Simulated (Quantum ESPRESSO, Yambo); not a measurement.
## FeS2 (Marcasite): changed settings of a GW run in Yambo

A base run on FeS2 (Marcasite), then changed inputs.

Program: Yambo 5.3.0. Level of theory: PBE and many-body steps on it, plane waves. Results are calculated unless marked as measured.

### 1. The starting structure

Symmetry: Pnnm, No. 58, orthorhombic system. Conventional cell: a = 4.445 Å, b = 5.425 Å, c = 3.386 Å, α = 90.00°, β = 90.00°, γ = 90.00°. Nearest to Fe lie 6 S at 2.23 to 2.24 Å. Nearest to S lie 3 Fe at 2.23 to 2.24 Å and 1 S at 2.29 Å. Farther neighbours and most contacts between anions are not listed.

Structure file:

```xyz
6
Lattice="4.4446 0.0000 0.0000 0.0000 5.4246 0.0000 0.0000 0.0000 3.3864" Properties=species:S:1:pos:R:3 pbc="T T T"
Fe    0.0000    0.0000    0.0000
Fe    2.2223    2.7123    1.6932
S     0.9191    2.0334    0.0000
S     3.5255    3.3912    0.0000
S     3.1414    0.6789    1.6932
S     1.3032    4.7457    1.6932
```

Geometry: measured (diffraction); atoms relaxed with PBE. The runs that relaxed it are not among those shown.

### 2. Base

This step: Yambo 5.3.0; G0W0 on PBE, plane waves, norm-conserving pseudopotentials.

G0W0 replaces the xc potential by the self-energy, built once from these orbitals. Only a window of levels is corrected, while the sums run over the empty bands that the input names.

File gw2.in:

```
HF_and_locXC
gw0
dyson
ppa
em1d
rim_cut
RandQpts= 1000000
RandGvec= 1 RL
EXXRLvcs= 82 Ry
VXCRLvcs= 328 Ry
Chimod= "HARTREE"
% BndsRnXp
 1 | 166 |
%
NGsBlkXp= 10 Ry
% LongDrXp
 1 | 1 | 1 |
%
% GbndRnge
 1 | 166 |
%
DysSolver= "n"
ExtendOut
PPAPntXp= 27.21138 eV
% QPkrange
 8 | 8 | 27 | 30 |
 6 | 6 | 27 | 30 |
 1 | 1 | 27 | 30 |
%
```

Started as:

```console
> OMP_NUM_THREADS=2 mpirun -n 2 yambo -F gw2.in -J gw2 -C gw2 > gw2.log
```

Log:

```text
 Yambo, version 5.3.0

 [02] CORE Variables Setup
 =========================

  [... cell, symmetries and grids as in the set-up ...]

  [02.05] Energies & Occupations
  ==============================

  [X] === General ===
  [X] Electronic Temperature                        :  0.000000  0.000000 [eV K]
  [X] Bosonic    Temperature                        :  0.000000  0.000000 [eV K]
  [X] Finite Temperature mode                       : no
  [X] El. density                                   :  0.68588E+24 [cm-3]
  [X] Fermi Level                                   :  12.47180 [eV]

  [X] === Gaps and Widths ===
  [X] Conduction Band Min                           :  0.823245 [eV]
  [X] Valence Band Max                              :  0.000000 [eV]
  [X] Filled Bands                                  :  28
  [X] Empty Bands                                   :    29   368
  [X] Direct Gap                                    :  1.173163 [eV]
  [X] Direct Gap localized at k                     :   6
  [X] Indirect Gap                                  :  0.823245 [eV]
  [X] Indirect Gap between kpts                     :   8   6
  [X] Last valence band width                       :  0.892804 [eV]
  [X] 1st conduction band width                     :  0.975333 [eV]

 [03] Transferred momenta grid and indexing
 ==========================================

 IBZ Q-points                                      :  18
 BZ  Q-points                                      :   32

 K/Q-points units:
 rlu = crystal or reduced units; cc = cartesian coordinates; iku = interal k-units

 Q [ 1]         [rlu]:  0.000000  0.000000  0.000000
 Q [ 2]         [rlu]:  0.000000  0.000000  0.250000
 Q [ 3]         [rlu]:  0.000000  0.000000 -0.500000
 Q [ 4]         [rlu]:  0.000000 -0.500000  0.000000
 Q [ 5]         [rlu]:  0.000000 -0.500000  0.250000
 Q [ 6]         [rlu]:  0.000000 -0.500000 -0.500000
 Q [ 7]         [rlu]:  0.250000  0.000000  0.000000
 Q [ 8]         [rlu]:  0.250000  0.000000  0.250000
 Q [ 9]         [rlu]:  0.250000  0.000000 -0.500000
 Q [10]         [rlu]:  0.250000 -0.500000  0.000000
     [... 6 further rows ...]
 Q [17]         [rlu]: -0.500000 -0.500000  0.250000
 Q [18]         [rlu]: -0.500000 -0.500000 -0.500000

 [04] Coloumb potential Random Integration (RIM)
 ===============================================

  [04.01] RIM initialization
  ==========================

  * Diagonal components only detected *

  8 x (sBL volume)        :  0.112550 [a.u.]
  sBZ random points       :  1000000
  Points outside the sBZ  :   7992674
  RL volume               :  0.450199 [a.u.]
  Integrated volume       :  0.450611 [a.u.]

  [04.02] RIM integrals
  =====================

  Gamma point sphere radius             :  0.087579 [a.u.]
  Points outside the sphere             :   799977
  [Int_sBZ(q=0) 1/q^2]*(Vol_sBZ)^(-1/3) =:  7.519710
                                 should be <:  7.795600

  Summary of Coulomb integrals for non-metallic bands |Q|[au] RIM/Bare

  Q [1] 0.100000E-4 0.964610 * Q [7] 0.187020 0.872515
  Q [2] 0.245461 1.041070 * Q [4] 0.306467 1.163903
  Q [8] 0.308590 1.012540 * Q [10] 0.359024 1.081561
  Q [13] 0.374040 0.969935 * Q [5] 0.392649 1.085503
  Q [11] 0.434913 1.050814 * Q [14] 0.447389 0.993406
  Q [16] 0.483558 1.017768 * Q [3] 0.490922 1.016754
  Q [9] 0.525339 1.011772 * Q [17] 0.542291 1.015716
  Q [6] 0.578728 1.024605 * Q [12] 0.608197 1.019086
  Q [15] 0.617180 1.004442 * Q [18] 0.689081 1.010257

 [05] Dipoles
 ============

  [05.01] Setup: observables and procedures
  =========================================

  [WARNING] [x,Vnl] slows the Dipoles computation. To neglect it rename the ns.kb_pp file

 [06] Dynamic Dielectric Matrix (PPA)
 ====================================

 [WR./gw2//ndb.pp]---------------------------------------------------------------
  Brillouin Zone Q/K grids (IBZ/BZ)                :   18   32   18   32
  RL vectors                                       :   8565 [WF]
  Coulomb cutoff potential                         : none
  Electronic Temperature                           :  0.000000 [K]
  Bosonic    Temperature                           :  0.000000 [K]
  PPA    diel. fun.  energies                      : Perdew, Burke & Ernzerhof(X)+Perdew, Burke & Ernzerhof(C)
  wavefunctions                                    : Perdew, Burke & Ernzerhof(X)+Perdew, Burke & Ernzerhof(C)
  Global Gauge                                     : length
  X matrix size                                    :  301
  X band range                                     :    1  166
  X e/h energy range                               : -1.000000 -1.000000 [eV]
  X Time ordering                                  : R
  X Hxc Kernel                                     : HARTREE
  X Drude frequency                                :  0.000000  0.000000
  X poles                                          :  100.0000 [o/o]
  RL vectors in the sum                            :   8565
  [r,Vnl] included                                 : yes
  Field direction                                  :  0.577350E-5  0.577350E-5  0.577350E-5
  BZ energy Double Grid                            : no
  BZ energy DbGd points                            : 0
  BZ Q point size factor                           : -1.000000
  X Optical Averaged directions                    : none

 [07] Local Exchange-Correlation + Non-Local Fock
 ================================================

 [VXC] Plane waves :   55335
 [EXS] Plane waves :   6915

 QP @ state[ 1 ] K range:  1  1
 QP @ state[ 1 ] b range:  27  30
 QP @ state[ 2 ] K range:   6   6
 QP @ state[ 2 ] b range:  27  30
 QP @ state[ 3 ] K range:   8   8
 QP @ state[ 3 ] b range:  27  30

 [xc] Functional : Perdew, Burke & Ernzerhof(X)+Perdew, Burke & Ernzerhof(C)
 [xc] LIBXC used to calculate xc functional
  PP Number of Atomic Species                      :  2
  NLCC RL compoments                               :   55335
  PP Number of Atomic Species                      :  2
  NLCC RL compoments                               :   55335

 [xc] E_xc :  -35.06970 [Ha]
      E_xc :  -70.13940 [Ry]

  Local XC kind (lXC) : Perdew, Burke & Ernzerhof(X)+Perdew, Burke & Ernzerhof(C)
  Non-Local XC kind (nlXC) : Hartree-Fock

  Corrections @ K [1] :  [eV]
 <27|nlXC|27> = -30.40537 -0.99490E-17 <27|lXC|27> = -26.41995  0.18862E-15
 <28|nlXC|28> = -27.59654  0.31428E-17 <28|lXC|28> = -25.61536 -0.43483E-18
 <29|nlXC|29> = -9.826353 -0.39158E-17 <29|lXC|29> = -13.31024 -0.18882E-15
 <30|nlXC|30> = -22.31528 -0.41408E-17 <30|lXC|30> = -26.68000 -0.94250E-16

  Corrections @ K [6] :  [eV]
 <27|nlXC|27> = -32.48619  0.16300E-16 <27|lXC|27> = -27.06333  0.92565E-20
 <28|nlXC|28> = -32.48553  0.29126E-16 <28|lXC|28> = -27.06353 -0.47083E-16
[...]
Corrections @ K [8] :  [eV]
[...]
<28|nlXC|28> = -29.71515  0.76120E-17 <28|lXC|28> = -25.40043 -0.94366E-16
 <29|nlXC|29> = -17.79791 -0.22335E-17 <29|lXC|29> = -23.69270 -0.54884E-20
 <30|nlXC|30> = -18.05437  0.36566E-17 <30|lXC|30> = -23.05141 -0.94222E-16

 [08] Dyson equation: Newton solver
 ==================================

  [08.01] G0W0 (W PPA)
  ====================

  [  GW  ] Bands range     :    1  166
  [GW/PPA] G damping       :  0.100000 [eV]

  QP @ state[ 1 ] K range:  1  1
  QP @ state[ 1 ] b range:  27  30
  QP @ state[ 2 ] K range:   6   6
  QP @ state[ 2 ] b range:  27  30
  QP @ state[ 3 ] K range:   8   8
  QP @ state[ 3 ] b range:  27  30

   Sc/G bands                                       :    1  166
   Sc/G damping                                     :  0.100000 ev
   Sc bands terminator                              : no
   Sx RL components                                 :   6915

   QP @ state[ 1 ] K range                          :  1  1
   QP @ state[ 1 ] b range                          :  27  30
   QP @ state[ 2 ] K range                          :   6   6
   QP @ state[ 2 ] b range                          :  27  30
   QP @ state[ 3 ] K range                          :   8   8
   QP @ state[ 3 ] b range                          :  27  30
   GF energies kind                                 : Perdew, Burke & Ernzerhof(X)+Perdew, Burke & Ernzerhof(C)
   GF WF`s kind                                     : Perdew, Burke & Ernzerhof(X)+Perdew, Burke & Ernzerhof(C)
   Xs energies kind                                 : Perdew, Burke & Ernzerhof(X)+Perdew, Burke & Ernzerhof(C)
   Xs WF`s kind                                     : Perdew, Burke & Ernzerhof(X)+Perdew, Burke & Ernzerhof(C)

 [11] Game Over & Game summary
```

The job ended after 4.3 min (2 MPI ranks of Arm Neoverse V1, shared host; peak memory 1.7 GiB; 16 min of CPU time).

Numbers from this step:

```
G0W0 gap on the points computed              : 0.3015 eV
starting gap on the mesh                     : 0.8232 eV
k of the valence top                         : 0.25, 0, 0.25
k of the conduction bottom                   : 0, 0, 0
least direct G0W0 gap on the computed points : 0.6448 eV
Z at the valence top                         : 0.7206
Z at the conduction bottom                   : 0.7840
```

The gap on the mesh goes from 0.82 eV to 0.30 eV, a correction of −0.52 eV.

### 3. Field direction

gw6.in, as its differences from gw2.in of step 2:

```diff
@@ -16,3 +16,3 @@
 % LongDrXp
- 1 | 1 | 1 |
+ 0 | 0 | 1 |
 %
```

Started as:

```console
> OMP_NUM_THREADS=2 mpirun -n 2 yambo -F gw6.in -J gw6 -C gw6 > gw6.log
```

Log:

```text
 Yambo, version 5.3.0

 [02] CORE Variables Setup
 =========================

  [... cell, symmetries and grids as in the set-up ...]

  [02.05] Energies & Occupations
  ==============================

  [X] === General ===
  [X] Electronic Temperature                        :  0.000000  0.000000 [eV K]
  [X] Bosonic    Temperature                        :  0.000000  0.000000 [eV K]
  [X] Finite Temperature mode                       : no
  [X] El. density                                   :  0.68588E+24 [cm-3]
  [X] Fermi Level                                   :  12.47180 [eV]

  [X] === Gaps and Widths ===
  [X] Conduction Band Min                           :  0.823245 [eV]
  [X] Valence Band Max                              :  0.000000 [eV]
  [X] Filled Bands                                  :  28
  [X] Empty Bands                                   :    29   368
  [X] Direct Gap                                    :  1.173163 [eV]
  [X] Direct Gap localized at k                     :   6
  [X] Indirect Gap                                  :  0.823245 [eV]
  [X] Indirect Gap between kpts                     :   8   6
  [X] Last valence band width                       :  0.892804 [eV]
  [X] 1st conduction band width                     :  0.975333 [eV]

 [03] Transferred momenta grid and indexing
 ==========================================

 IBZ Q-points                                      :  18
 BZ  Q-points                                      :   32

 K/Q-points units:
 rlu = crystal or reduced units; cc = cartesian coordinates; iku = interal k-units

 Q [ 1]         [rlu]:  0.000000  0.000000  0.000000
 Q [ 2]         [rlu]:  0.000000  0.000000  0.250000
 Q [ 3]         [rlu]:  0.000000  0.000000 -0.500000
[...]
Local XC kind (lXC) : Perdew, Burke & Ernzerhof(X)+Perdew, Burke & Ernzerhof(C)
  Non-Local XC kind (nlXC) : Hartree-Fock

  Corrections @ K [1] :  [eV]
 <27|nlXC|27> = -30.40537 -0.99490E-17 <27|lXC|27> = -26.41995  0.18862E-15
 <28|nlXC|28> = -27.59654  0.31428E-17 <28|lXC|28> = -25.61536 -0.43483E-18
 <29|nlXC|29> = -9.826353 -0.39158E-17 <29|lXC|29> = -13.31024 -0.18882E-15
[...]
Corrections @ K [6] :  [eV]
[...]
Corrections @ K [8] :  [eV]
[...]
<29|nlXC|29> = -17.79791 -0.22335E-17 <29|lXC|29> = -23.69270 -0.54884E-20
 <30|nlXC|30> = -18.05437  0.36566E-17 <30|lXC|30> = -23.05141 -0.94222E-16

 [08] Dyson equation: Newton solver
 ==================================

  [08.01] G0W0 (W PPA)
  ====================

  [  GW  ] Bands range     :    1  166
  [GW/PPA] G damping       :  0.100000 [eV]

  QP @ state[ 1 ] K range:  1  1
  QP @ state[ 1 ] b range:  27  30
  QP @ state[ 2 ] K range:   6   6
  QP @ state[ 2 ] b range:  27  30
  QP @ state[ 3 ] K range:   8   8
  QP @ state[ 3 ] b range:  27  30

   Sc/G bands                                       :    1  166
   Sc/G damping                                     :  0.100000 ev
   Sc bands terminator                              : no
   Sx RL components                                 :   6915

   QP @ state[ 1 ] K range                          :  1  1
   QP @ state[ 1 ] b range                          :  27  30
   QP @ state[ 2 ] K range                          :   6   6
   QP @ state[ 2 ] b range                          :  27  30
   QP @ state[ 3 ] K range                          :   8   8
   QP @ state[ 3 ] b range                          :  27  30
   GF energies kind                                 : Perdew, Burke & Ernzerhof(X)+Perdew, Burke & Ernzerhof(C)
   GF WF`s kind                                     : Perdew, Burke & Ernzerhof(X)+Perdew, Burke & Ernzerhof(C)
   Xs energies kind                                 : Perdew, Burke & Ernzerhof(X)+Perdew, Burke & Ernzerhof(C)
   Xs WF`s kind                                     : Perdew, Burke & Ernzerhof(X)+Perdew, Burke & Ernzerhof(C)

 [11] Game Over & Game summary
```

The job ended after 4.2 min (2 MPI ranks; peak memory 1.7 GiB).

This step gave:

```yaml
g0w0_gap_on_the_points_computed: 0.3084 eV
starting_gap_on_the_mesh: 0.8232 eV
k_of_the_valence_top: 0.25, 0, 0.25
k_of_the_conduction_bottom: 0, 0, 0
least_direct_g0w0_gap_on_the_computed_points: 0.6517 eV
z_at_the_valence_top: 0.7207
z_at_the_conduction_bottom: 0.7841
```

Against G0W0 in Yambo (4×2×4 mesh, 166 bands, screening to 136.1 eV, Godby-Needs plasmon pole), the gap moves by +0.007 eV.

(Continued in part 2 of 2.)

[Paths, hosts, dates, memory and timing lines, banners, echoed tables and standing remarks are left out of the program output.]

[Logs are printed without paths, hosts, clocks, repeated set-up lines and the standing remarks that a program may print on its own settings, such as how far it seeks lower states.]

[Runs of the session that timed out or met a known fault of the program may be left out.]

[Hosts, paths, dates, database ids (printed as entryN), source tags and the programs' standing remarks are cut or masked in the printed files.]

[This study's Quantum ESPRESSO runs used version 7.5.]
